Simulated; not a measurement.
# The valence band of CmAs as photoemission sees it, part 2 of 3

Aim: the valence spectrum of CmAs from He I to hard X-rays, and which orbitals make each feature.

DFT, PBEsol, plane-wave PAW, default files, scalar-relativistic (the session's first sound run).

So far: Starting point; The base run.

In doubt: an open 5f shell, unless half filled, can sit in one of many states, so energies may not be the lowest and differences between runs may mislead.

## Step 2: The base run (continued)

ELF of down spins in the ac plane of the conventional cell at fractional y = 0.000, with atoms of Cm and As within 0.2 Å of it. It is the smooth field of the valence electrons, not physical close to the nuclei.

Values, 16 rows by 16 columns, each cell a mean:
```
0.24 0.45 0.67 0.61 0.28 0.53 0.74 0.50 0.41 0.68 0.70 0.31 0.44 0.68 0.57 0.30
0.54 0.64 0.70 0.58 0.21 0.33 0.68 0.74 0.73 0.75 0.51 0.18 0.41 0.69 0.67 0.57
0.68 0.69 0.67 0.47 0.14 0.12 0.33 0.53 0.57 0.44 0.19 0.09 0.32 0.61 0.69 0.68
0.45 0.43 0.36 0.23 0.12 0.14 0.21 0.28 0.29 0.23 0.17 0.13 0.18 0.32 0.41 0.44
0.35 0.25 0.13 0.09 0.23 0.47 0.58 0.61 0.61 0.60 0.54 0.35 0.13 0.09 0.18 0.31
0.72 0.62 0.33 0.13 0.36 0.67 0.70 0.67 0.66 0.69 0.70 0.54 0.17 0.19 0.51 0.70
0.61 0.74 0.62 0.25 0.43 0.69 0.64 0.45 0.39 0.55 0.69 0.60 0.23 0.44 0.75 0.68
0.28 0.61 0.72 0.35 0.45 0.68 0.54 0.24 0.21 0.39 0.66 0.61 0.29 0.57 0.73 0.41
0.41 0.68 0.70 0.31 0.44 0.68 0.57 0.30 0.24 0.45 0.67 0.61 0.28 0.53 0.74 0.50
0.73 0.75 0.51 0.18 0.41 0.69 0.67 0.57 0.54 0.64 0.70 0.58 0.21 0.33 0.68 0.74
0.57 0.44 0.19 0.09 0.32 0.61 0.69 0.68 0.68 0.69 0.67 0.47 0.14 0.12 0.33 0.53
0.29 0.23 0.17 0.13 0.18 0.32 0.41 0.44 0.45 0.43 0.36 0.23 0.12 0.14 0.21 0.28
0.61 0.60 0.54 0.35 0.13 0.09 0.18 0.31 0.35 0.25 0.13 0.09 0.23 0.47 0.58 0.61
0.66 0.69 0.70 0.54 0.17 0.19 0.51 0.70 0.72 0.62 0.33 0.13 0.36 0.67 0.70 0.67
0.39 0.55 0.69 0.60 0.23 0.44 0.75 0.68 0.61 0.74 0.62 0.25 0.43 0.69 0.64 0.45
0.21 0.39 0.66 0.61 0.29 0.57 0.73 0.41 0.28 0.61 0.72 0.35 0.45 0.68 0.54 0.24
```
Columns run along a (5.9 Å), rows up along c (5.9 Å), edges of the conventional cell, whose origin can differ from the input's. Atoms in or near the plane, at fractional coordinates: Cm at (0.50, 0.00), Cm at (0.00, 0.50), As at (0.00, 0.00), As at (0.50, 0.50).

Electrostatic potential energy in the ac plane of the conventional cell at fractional y = 0.000, with atoms of Cm and As within 0.2 Å of it. With pseudopotentials it is smooth inside the atoms' cores, unlike the true potential.

Ten even steps from '_' (-63 eV) to '@' (25 eV), each cell a mean:
```
@@####%%%%**--____::==##%%####@@
##**##%%%%##++----==**%%%%%%####
##%%%%%%%%%%##******##%%%%%%%%##
%%%%%%%%%%%%%%%%%%%%%%%%%%%%%%%%
####%%%%%%%%%%%%%%%%%%%%%%%%%%##
==++##%%%%%%####**##%%%%%%##**==
..--++##%%%%**##%%####%%%%**==::
__..==##%%####@@@@%%**%%%%**--__
__::==##%%####@@@@####%%%%**--__
--==**%%%%%%######**##%%%%##++--
****##%%%%%%%%####%%%%%%%%%%##**
%%%%%%%%%%%%%%%%%%%%%%%%%%%%%%%%
%%%%%%%%%%%%%%######%%%%%%%%%%%%
**##%%%%%%##**====++##%%%%%%####
%%####%%%%**==::..--++##%%%%**##
@@%%**%%%%**--____..==##%%####@@
```
Columns run along a (5.9 Å; values clipped at the 3rd and 97th percentile), rows up along c (5.9 Å), edges of the conventional cell, whose origin can differ from the input's. Atoms in or near the plane, at fractional coordinates: Cm at (0.50, 0.00), Cm at (0.00, 0.50), As at (0.00, 0.00), As at (0.50, 0.50).

Recipe: projected DOS times atomic cross section and asymmetry factor (unpolarised light, 45° from the beam), occupied states only, Fermi edge at 20 K, a Lorentzian width of 0.05 eV growing by 0.03 eV per eV of binding energy, and a resolution of 0.2 eV. Curves are cut 10 eV under the photon energy, above any shell that the free atom's threshold puts out of reach, or at the lower edge of the window: 11.2 eV at 21.2 eV, 23.4 eV at 100 eV, 23.4 eV at 400 eV, 23.4 eV at 1486.7 eV and 23.4 eV at 5414.7 eV. A star in tables and legends marks shells that hold the states left over by the projection (0.1 % of the filled ones), a stand-in for orbitals that the files don't project on. Matrix elements of the solid and inelastic losses aren't modelled, nor non-dipole terms, which matter above 3 keV.

How the area divides among the shells (%):

| shell | 21.2 eV | 100 eV | 400 eV | 1486.7 eV | 5414.7 eV |
| --- | --- | --- | --- | --- | --- |
| Cm 6p | 0.0 | 5.8 | 14.6 | 14.2 | 42.9 |
| Cm 6d | 52.7 | 0.6 | 1.5 | 2.5 | 4.7 |
| Cm 5f | 15.5 | 92.2 | 74.6 | 77.2 | 43.7 |
| As 4s | 0.1 | 0.7 | 3.2 | 2.4 | 4.8 |
| As 4p | 31.0 | 0.8 | 5.9 | 3.6 | 3.5 |

The DOS rests on a finite mesh, so a small value at the Fermi level is uncertain. At the Fermi level the DOS is 0.30 states/eV a cell, and on the broadened curves Cm 6d holds 54 % of the total there.

## Step 3: With spin–orbit coupling

This step: DFT, PBEsol, plane-wave PAW, default files, with spin-orbit coupling.

Spin–orbit coupling splits and shifts levels of heavy atoms, so the bands are solved again with spinors.

Input file input.yaml:

```yaml
crystal:
  lattice:
    - [0.0, 2.9505, 2.9505]
    - [2.9505, 0.0, 2.9505]
    - [2.9505, 2.9505, 0.0]
  atoms:
    - { symbol: Cm, position: [0.5, 0.5, 0.5], spin: 7.0, spin_axis: [0, 0, 1] }
    - { symbol: As, position: [0.0, 0.0, 0.0] }
magnetization:
  noncollinear: true
  spin_orbit: true
kpoints:
  mp_grid: { grid: [12, 12, 12] }
  band_path:
    path:
      - [[0.0, 0.0, 0.0], [0.5, 0.0, 0.5], [0.625, 0.25, 0.625]]
      - [[0.375, 0.375, 0.75], [0.0, 0.0, 0.0], [0.5, 0.5, 0.5], [0.5, 0.25, 0.75], [0.5, 0.0, 0.5]]
    npoints: 15
scf:
  occupations: { method: fermi_dirac, width: 0.05 }
  n_extra_bands: 16
hamiltonian:
  xc: pbesol
  pseudopotentials: { kind: paw_fr }
output:
  forces: true
  stress: true
  dos:
    projected: true
    de: 0.05
    e_range: [-30, 12]
    nscf_kmesh: { grid: [20, 20, 20] }
    method: { smearing: { sigma: 0.08, scheme: gaussian } }
  fatbands: true
```

Started as:

```sh
> dft run input.yaml --threads 2 --pin off --max-ram 4096MiB --backend cpu --events-out ev --progress --plain --runs-dir out
```

Numbers of over 12 decimals in the logs are rounded to 6 here.

The log of the run:

```text
Warning: output.stress: scf.convergence.dr2_threshold = 1e-7 eV (the SCF's general default) is looser than the 2e-10 eV advised for a printed stress (1e-10 eV for each atom of the cell: 2). What an SCF threshold leaves in a stress goes as its square root, and in the free energy as the threshold itself, and one threshold admits the most on a small cell: [figures from the program's tests cut] Set scf.convergence.dr2_threshold to 2e-10 eV or tighter. The threshold is an SCF's pass mark: one that does not reach it within its budget of iterations ends unconverged, or closes short of it on a stop that the run arms, and scf.convergence.dr2_threshold's page says what that costs each kind of run
[...]
Crystal: 2 atoms, lattice volume = 51.371 Å³
Basis set: ecut = 420 eV, 965 PW (Γ), exchange–correlation on 60×60×60 points (8 copies of the dense FFT grid, shifted against one another)
Bands: 49, of which v1, the nominal top of the filled ones, is band 33 counted from 1 (32 counted from 0)
Symmetry: 8 space group operations + 8 with time reversal
[...]
k-points: 163 of 1728 (time reversal used)
Projection manifold: j_resolved (fully-relativistic pseudo-atomic orbitals)
[...]
Starting moments: Σ|m| = 7 μB on 1 of 2 sites
[...]
SCF iter   1: F=—  HF=-20919.256001 eV  |F-HF|=—  |Δ(HF+E_count)|=         —  Δρ=1.47e-1  dr2=7.14e0  dr2_m=2.55e0  ethr=3.10e-3  |M|=5.99e0 ∫|m|=6.07e0 μB  |m|>n=0.0e0 m-floor=0.0e0 τ_xc=0.0e0 mc-row=0.0e0  β_m=0.30  ⟨swp⟩=5.5  Hψ=33838  notcnv=0  defer=43
[...]
spin=Noncollinear: Kerker preconditioning applied to the charge; magnetization (m_x, m_y, m_z) channels mix plain (no charge-response kernel on spin).
SCF iter   2: F=—  HF=-20918.974534 eV  |F-HF|=—  |Δ(HF+E_count)|=   2.81e-1  Δρ=1.51e-1  dr2=3.93e-1  dr2_m=2.69e0  ethr=3.10e-3  |M|=6.49e0 ∫|m|=6.67e0 μB  |m|>n=0.0e0 m-floor=0.0e0 τ_xc=3.3e-3 mc-row=0.0e0  β_m=1.00  ⟨swp⟩=3.0  Hψ=15012  notcnv=0  defer=544
[...]
SCF iter   6: F=—  HF=-20919.224686 eV  |F-HF|=—  |Δ(HF+E_count)|=   2.02e-1  Δρ=1.89e-3  dr2=1.50e-3  dr2_m=1.05e-3  ethr=2.50e-5  |M|=6.55e0 ∫|m|=6.73e0 μB  |m|>n=0.0e0 m-floor=0.0e0 τ_xc=5.4e-3 mc-row=0.0e0  β_m=0.30  ⟨swp⟩=2.0  Hψ=15204  notcnv=0  defer=383
[...]
spin-set hold released at iteration 6 (site moments contracting): the magnetisation degrees of freedom join the quasi-Newton model from the next iteration; the mixer history was flushed
SCF iter   7: F=—  HF=-20919.337006 eV  |F-HF|=—  |Δ(HF+E_count)|=   1.12e-1  Δρ=2.51e-3  dr2=1.51e-4  dr2_m=1.16e-3  ethr=4.56e-6  |M|=6.57e0 ∫|m|=6.75e0 μB  |m|>n=0.0e0 m-floor=0.0e0 τ_xc=5.5e-3 mc-row=0.0e0  β_m=0.65  ⟨swp⟩=2.0  Hψ=14493  notcnv=0  defer=381
[...]
SCF iter  14: F=-20919.450017 eV  HF=-20919.450017 eV  |F-HF|=2.69e-10  |Δ(HF+E_count)|=   4.03e-9  Δρ=2.43e-6  dr2=2.88e-9  dr2_m=6.34e-11  ethr=1.19e-10  |M|=6.61e0 ∫|m|=6.79e0 μB  |m|>n=0.0e0 m-floor=0.0e0 τ_xc=5.7e-3 mc-row=0.0e0  ⟨swp⟩=2.0  Hψ=21869  notcnv=0
SCF 1 converged in 14 iterations: F = -20919.450017 eV  dr2 = 2.88e-9
[...]
NSCF: frozen V_eff on 92 k-points
[...]
SCF converged after 14 iterations
an eigenvalue changed by more than its tolerance at an iteration that met the thresholds in force, so the SCF went on 1 time: the last check found none over its tolerance
Magnetization: |M| = 6.6061 μB,  M = (+0.0000, -0.0000, +6.6061) μB
Absolute magnetization: 6.7863 μB (∫|m|, with the PAW one-centre terms)
  site 0: m = (+0.0000, +0.0000, +6.3433) μB, |m| = 6.3433 μB  (R = 1.22 Å)
  site 1: m = (-0.0000, -0.0000, -0.0842) μB, |m| = 0.0842 μB  (R = 1.22 Å)
Free energy (F): -20919.450017 eV
[...]
Internal energy: -20919.447014 eV  (E = F + TS)
E sigma→0 (E₀):  -20919.448515 eV
Entropy (-TS):   -0.003003 eV (-1.501 meV/atom)
Fermi energy:    13.040193 eV
[...]
--- Stress (GPa, compression-positive) ---
       -4.178616       0.000000       0.000000
        0.000000      -4.178616      -0.000000
       -0.000000       0.000000      -4.240570
  P = ⅓ Tr σ = -4.1993 GPa (-41.993 kbar)
--- Band table (eV; the first three rows and the last of 163) ---
  k-point 0: bands = [... 29 lower, 12.2598, 13.6807, 13.8652, 13.9363, 14.0246, 14.0615, 14.0774, 14.1863, ... 12 higher]
  k-point 1: bands = [... 29 lower, 12.1312, 13.0388, 13.3103, 13.3956, 13.7172, 14.1105, 14.1737, 14.1925, ... 12 higher]
  k-point 2: bands = [... 29 lower, 11.8492, 12.0458, 12.5143, 12.6080, 13.6392, 13.9390, 14.1191, 14.3500, ... 12 higher]
  k-point 162: bands = [... 29 lower, 11.8626, 11.9977, 12.1919, 12.7126, 12.9553, 13.2162, 13.8490, 14.0298, ... 12 higher]
```

Wall time 2.6 min (2 threads of Intel Xeon Platinum 8488C (Sapphire Rapids), shared host); peak memory 1.6 GiB.

This step gave:

```
free energy                                    : -20919.4500 eV
energy at zero smearing                        : -20919.4485 eV
smearing term TS                               : 0.003003 eV
Fermi energy                                   : 13.04 eV
magnetization                                  : 6.606 μB
absolute magnetization                         : 6.786 μB
symmetry operations                            : 8
pressure                                       : -4.199 GPa
share of occupied states in no projected shell : 0.0018 of the occupied states in the window
DOS at the Fermi level                         : 0.3619 states/eV/cell
```

Electronic bands along the path, in eV, zero at the Fermi level; # counts the bands kept:

| point | #12 | #13 | #14 | #15 | #16 | #17 | #18 | #19 |
| --- | --- | --- | --- | --- | --- | --- | --- | --- |
| Γ | -0.79 | 0.63 | 0.81 | 0.89 | 0.97 | 1.01 | 1.03 | 1.14 |
| 0.47 of the way | -1.22 | -1.20 | -0.14 | -0.11 | -0.06 | 0.31 | 0.69 | 0.98 |
| X | -1.15 | -1.08 | -1.06 | -0.35 | 0.09 | 0.11 | 0.62 | 0.94 |
| 0.53 of the way | -1.71 | -1.59 | -1.15 | -0.53 | 0.12 | 0.24 | 0.61 | 0.94 |
| U | -2.02 | -1.89 | -1.52 | -1.21 | 0.51 | 0.57 | 0.90 | 1.01 |
| jump to K | -2.06 | -2.03 | -1.52 | -1.11 | 0.39 | 0.78 | 0.98 | 1.00 |
| 0.53 of the way | -1.79 | -1.52 | -1.36 | -1.23 | 0.61 | 0.65 | 0.98 | 1.13 |
| Γ | -0.79 | 0.63 | 0.81 | 0.89 | 0.97 | 1.01 | 1.03 | 1.14 |
| 0.47 of the way | -1.50 | -1.48 | -1.11 | -0.98 | 0.55 | 0.78 | 0.97 | 1.25 |
| L | -2.19 | -2.18 | -2.16 | -1.87 | 0.53 | 0.72 | 0.83 | 1.12 |
| 0.53 of the way | -2.08 | -1.98 | -1.88 | -1.68 | 0.54 | 0.73 | 0.91 | 1.06 |
| W | -2.14 | -1.76 | -1.73 | -1.68 | 0.52 | 0.72 | 0.99 | 1.00 |
| 0.53 of the way | -1.74 | -1.55 | -1.47 | -1.11 | 0.27 | 0.53 | 0.92 | 0.94 |
| X | -1.15 | -1.08 | -1.06 | -0.35 | 0.09 | 0.11 | 0.62 | 0.94 |

Of the projections kept (Cm s, Cm d, Cm f, As s, As p, not projected), the largest for each band there; the rest of the weight can lie on other orbitals:

| point | #12 | #13 | #14 | #15 | #16 | #17 | #18 | #19 |
| --- | --- | --- | --- | --- | --- | --- | --- | --- |
| Γ | Cm f 0.49 | Cm f 0.91 | Cm d 0.98 | Cm d 0.98 | As p 0.66 | Cm d 0.98 | As p 0.79 | As p 0.60 |
| X | As p 0.73 | As p 0.73 | Cm d 0.99 | Cm d 0.98 | As p 0.77 | As p 0.80 | Cm f 0.96 | Cm f 0.99 |
| U | As p 0.65 | Cm f 0.97 | As p 0.64 | As p 0.49 | Cm f 0.60 | Cm f 0.95 | Cm f 0.74 | Cm f 0.69 |
| K | As p 0.58 | Cm f 0.48 | As p 0.63 | As p 0.43 | Cm f 0.65 | Cm f 0.98 | Cm f 0.43 | Cm f 0.98 |
| Γ | Cm f 0.49 | Cm f 0.91 | Cm d 0.98 | Cm d 0.98 | As p 0.66 | Cm d 0.98 | As p 0.79 | As p 0.60 |
| L | As p 0.56 | Cm f 1.00 | As p 0.55 | Cm f 0.99 | Cm f 0.95 | Cm f 0.97 | Cm f 0.96 | Cm f 0.98 |

Side by side:

| quantity | this run | base run | difference |
| --- | --- | --- | --- |
| DOS at the Fermi level (states/eV/cell) | 0.3619 | 0.3047 | 0.0572 |

Of the bands kept, 5 cross the Fermi level on this path (spinor bands, one electron each).

## Step 4: With a Hubbard U

This step: DFT, PBEsol+U, plane-wave PAW, default files, scalar-relativistic.

Semilocal functionals spread d and f electrons too much; a Hubbard U localises them.

Input file input.yaml:

```yaml
crystal:
  lattice:
    - [0.0, 2.9505, 2.9505]
    - [2.9505, 0.0, 2.9505]
    - [2.9505, 2.9505, 0.0]
  atoms:
    - { symbol: Cm, position: [0.5, 0.5, 0.5], spin: 7.0 }
    - { symbol: As, position: [0.0, 0.0, 0.0] }
magnetization:
  spin_polarized: true
kpoints:
  mp_grid: { grid: [12, 12, 12] }
  band_path:
    path:
      - [[0.0, 0.0, 0.0], [0.5, 0.0, 0.5], [0.625, 0.25, 0.625]]
      - [[0.375, 0.375, 0.75], [0.0, 0.0, 0.0], [0.5, 0.5, 0.5], [0.5, 0.25, 0.75], [0.5, 0.0, 0.5]]
    npoints: 15
scf:
  occupations: { method: fermi_dirac, width: 0.05 }
  n_extra_bands: 8
hamiltonian:
  xc: pbesol
  pseudopotentials: { kind: paw }
  hubbard: [{ species: Cm, l: f, u_eff: 6 }]
output:
  forces: true
  stress: true
  dos:
    projected: true
    de: 0.05
    e_range: [-30, 12]
    nscf_kmesh: { grid: [20, 20, 20] }
  fatbands: true
```

The log of the run:

```text
[...]
As: projections on atomic orbitals take those of the free atom [Ar] 3d10 4s2 4p3, of charge +0.00 (hamiltonian.pseudopotentials.projection_atoms); the dataset's partial waves leave at most 1.7e-6 of an orbital's norm unspanned inside its sphere
[...]
Crystal: 2 atoms, lattice volume = 51.371 Å³
Basis set: ecut = 420 eV, 965 PW (Γ), exchange–correlation on 60×60×60 points (8 copies of the dense FFT grid, shifted against one another)
Bands: 25, of which v1, the nominal top of the filled ones, is band 17 counted from 1 (16 counted from 0)
Symmetry: 48 space group operations
[...]
k-points: 72 of 1728
[...]
Starting moments: Σ|m| = 7 μB on 1 of 2 sites
[...]
SCF iter   1: F=—  HF=-20809.396194 eV  |F-HF|=—  |Δ(HF+E_count)|=         —  Δρ=2.82e-2 (↑2.82e-2 ↓1.89e-2)  dr2=1.04e0  dr2_m=7.52e-2  M=6.992 μB ∫|m|=7.213 μB  β_m=0.30  ethr=3.10e-3  ⟨swp⟩=5.8  Hψ=13537  notcnv=0
[...]
SCF iter  10: F=-20809.059597 eV  HF=-20809.059597 eV  |F-HF|=3.93e-9  |Δ(HF+E_count)|=   7.56e-8  Δρ=4.84e-6 (↑4.84e-6 ↓3.59e-6)  dr2=2.65e-8  dr2_m=6.52e-10  M=6.992 μB ∫|m|=7.277 μB  ethr=3.03e-10  ⟨swp⟩=6.0  Hψ=15270  notcnv=0
SCF 1 converged in 10 iterations: F = -20809.059597 eV  dr2 = 2.65e-8
[...]
SCF converged after 10 iterations
Magnetization: 6.9917 μB (19.9959 up, 13.0041 down)
Absolute magnetization: 7.2734 μB (∫|ρ↑−ρ↓|, with the PAW one-centre terms)
[...]
Per-site moments (μB) at R_I (Å): [(6.842170, 1.217081), (-0.132198, 1.217081)]
Free energy (F): -20809.059597 eV
[...]
Internal energy: -20809.057894 eV  (E = F + TS)
E sigma→0 (E₀):  -20809.058746 eV
Entropy (-TS):   -0.001703 eV (-0.852 meV/atom)
Fermi energy:    12.910046 eV
[...]
--- Stress (GPa, compression-positive) ---
       -0.703773      -0.000000       0.000000
       -0.000000      -0.703773      -0.000000
       -0.000000      -0.000000      -0.703773
  P = ⅓ Tr σ = -0.7038 GPa (-7.038 kbar)
--- Band table (eV; the first three rows and the last of 144) ---
  k-point 0 ↑: bands = [... 13 lower, 6.8171, 7.0385, 7.0385, 7.0385, 13.9188, 13.9188, 13.9188, 13.9652, ... 4 higher]
  k-point 1 ↑: bands = [... 13 lower, 6.8256, 7.0274, 7.0274, 7.0391, 12.8278, 13.1994, 13.1994, 14.1965, ... 4 higher]
  k-point 2 ↑: bands = [... 13 lower, 6.8495, 6.9980, 6.9980, 7.0404, 11.5607, 12.3503, 12.3503, 14.5291, ... 4 higher]
  k-point 71 ↓: bands = [... 13 lower, 15.5813, 15.5813, 16.6957, 16.6957, 16.7271, 16.8413, 16.9032, 17.2701, ... 4 higher]
Occupation matrices written to <dir>
```

The job ended after 14 s (2 threads; peak memory 0.74 GiB; 27 s of CPU time).

Numbers from this step:

| Item | Value |
| --- | --- |
| free energy | -20809.0596 eV |
| energy at zero smearing | -20809.0587 eV |
| smearing term TS | 0.001703 eV |
| Fermi energy | 12.91 eV |
| magnetization | 6.992 μB |
| absolute magnetization | 7.273 μB |
| site moments | 6.842, -0.1322 μB |
| symmetry operations | 48 |
| pressure | -0.7038 GPa |
| share of occupied states in no projected shell | 0.0014 of the occupied states in the window |
| DOS at the Fermi level | 0.1942 states/eV/cell |

The electronic bands at the labelled points (eV, zero at the Fermi level; # counts the bands kept):

| point | up #9 | up #10 | up #11 | up #12 | down #2 | down #3 | down #4 | down #5 |
| --- | --- | --- | --- | --- | --- | --- | --- | --- |
| Γ | 0.98 | 0.98 | 0.98 | 1.03 | -0.01 | -0.01 | -0.01 | 1.89 |
| 0.47 of the way | -2.79 | -0.27 | -0.27 | -0.02 | -2.78 | -0.57 | -0.57 | 0.64 |
| X | -2.23 | -0.94 | -0.15 | -0.15 | -1.91 | -0.56 | -0.56 | -0.27 |
| 0.53 of the way | -2.24 | -1.71 | -0.64 | 0.21 | -1.91 | -1.55 | -0.84 | 0.46 |
| U | -2.79 | -2.22 | -1.33 | 1.03 | -2.61 | -1.89 | -1.32 | 1.35 |
| jump to K | -2.79 | -2.22 | -1.33 | 1.03 | -2.61 | -1.89 | -1.32 | 1.35 |
| 0.53 of the way | -2.89 | -1.65 | -1.25 | 1.91 | -2.98 | -1.59 | -1.13 | 2.38 |
| Γ | 0.98 | 0.98 | 0.98 | 1.03 | -0.01 | -0.01 | -0.01 | 1.89 |
| 0.47 of the way | -2.34 | -1.18 | -1.18 | 1.80 | -2.48 | -1.20 | -1.20 | 2.00 |
| L | -4.79 | -2.31 | -2.31 | 3.84 | -4.49 | -2.04 | -2.04 | 3.00 |
| 0.53 of the way | -3.84 | -2.16 | -1.93 | 2.72 | -3.60 | -1.88 | -1.76 | 2.76 |
| W | -2.52 | -2.10 | -2.10 | 2.80 | -2.51 | -1.78 | -1.78 | 2.64 |
| 0.53 of the way | -2.23 | -1.57 | -1.46 | 0.90 | -1.91 | -1.58 | -1.30 | 0.91 |
| X | -2.23 | -0.94 | -0.15 | -0.15 | -1.91 | -0.56 | -0.56 | -0.27 |

Of the projections kept (Cm s, Cm d, Cm f, As s, As p, not projected), the largest for each band there; the rest of the weight can lie on other orbitals:

| point | up #9 | up #10 | up #11 | up #12 | down #2 | down #3 | down #4 | down #5 |
| --- | --- | --- | --- | --- | --- | --- | --- | --- |
| Γ | As p 0.95 | As p 0.95 | As p 0.95 | Cm d 0.98 | As p 0.82 | As p 0.82 | As p 0.82 | Cm d 0.97 |
| X | As p 0.92 | Cm d 0.99 | As p 0.93 | As p 0.93 | As p 0.90 | As p 0.88 | As p 0.88 | Cm d 0.98 |
| U | As p 0.51 | As p 0.72 | As p 0.64 | Cm d 0.67 | As p 0.59 | As p 0.74 | As p 0.69 | Cm d 0.68 |
| K | As p 0.51 | As p 0.72 | As p 0.64 | Cm d 0.67 | As p 0.59 | As p 0.74 | As p 0.69 | Cm d 0.68 |
| Γ | As p 0.95 | As p 0.95 | As p 0.95 | Cm d 0.98 | As p 0.82 | As p 0.82 | As p 0.82 | Cm d 0.97 |
| L | As p 0.46 | Cm d 0.50 | Cm d 0.50 | Cm d 0.97 | As p 0.50 | As p 0.56 | As p 0.56 | Cm f 0.65 |

The two runs compared:

| quantity | this run | base run | difference |
| --- | --- | --- | --- |
| DOS at the Fermi level (states/eV/cell) | 0.1942 | 0.3047 | -0.111 |

Of the bands kept, 5 cross the Fermi level on this path, both spins counted.

[end of part 2 of 3]

[Logs are printed without paths, hosts, clocks, repeated set-up lines and the standing remarks that a program may print on its own settings, such as how far it seeks lower states.]

[Hosts, paths, dates, database ids (printed as entryN), source tags and the programs' standing remarks are cut or masked in the printed files.]

[Maps of the electrostatic potential energy from the program leave out the sawtooth potential of an applied field or a dipole correction, so their vacuum need not be flat; work functions include it.]

[Peak lists hold at most the 14 tallest peaks of each spectrum; further lines can be left out.]
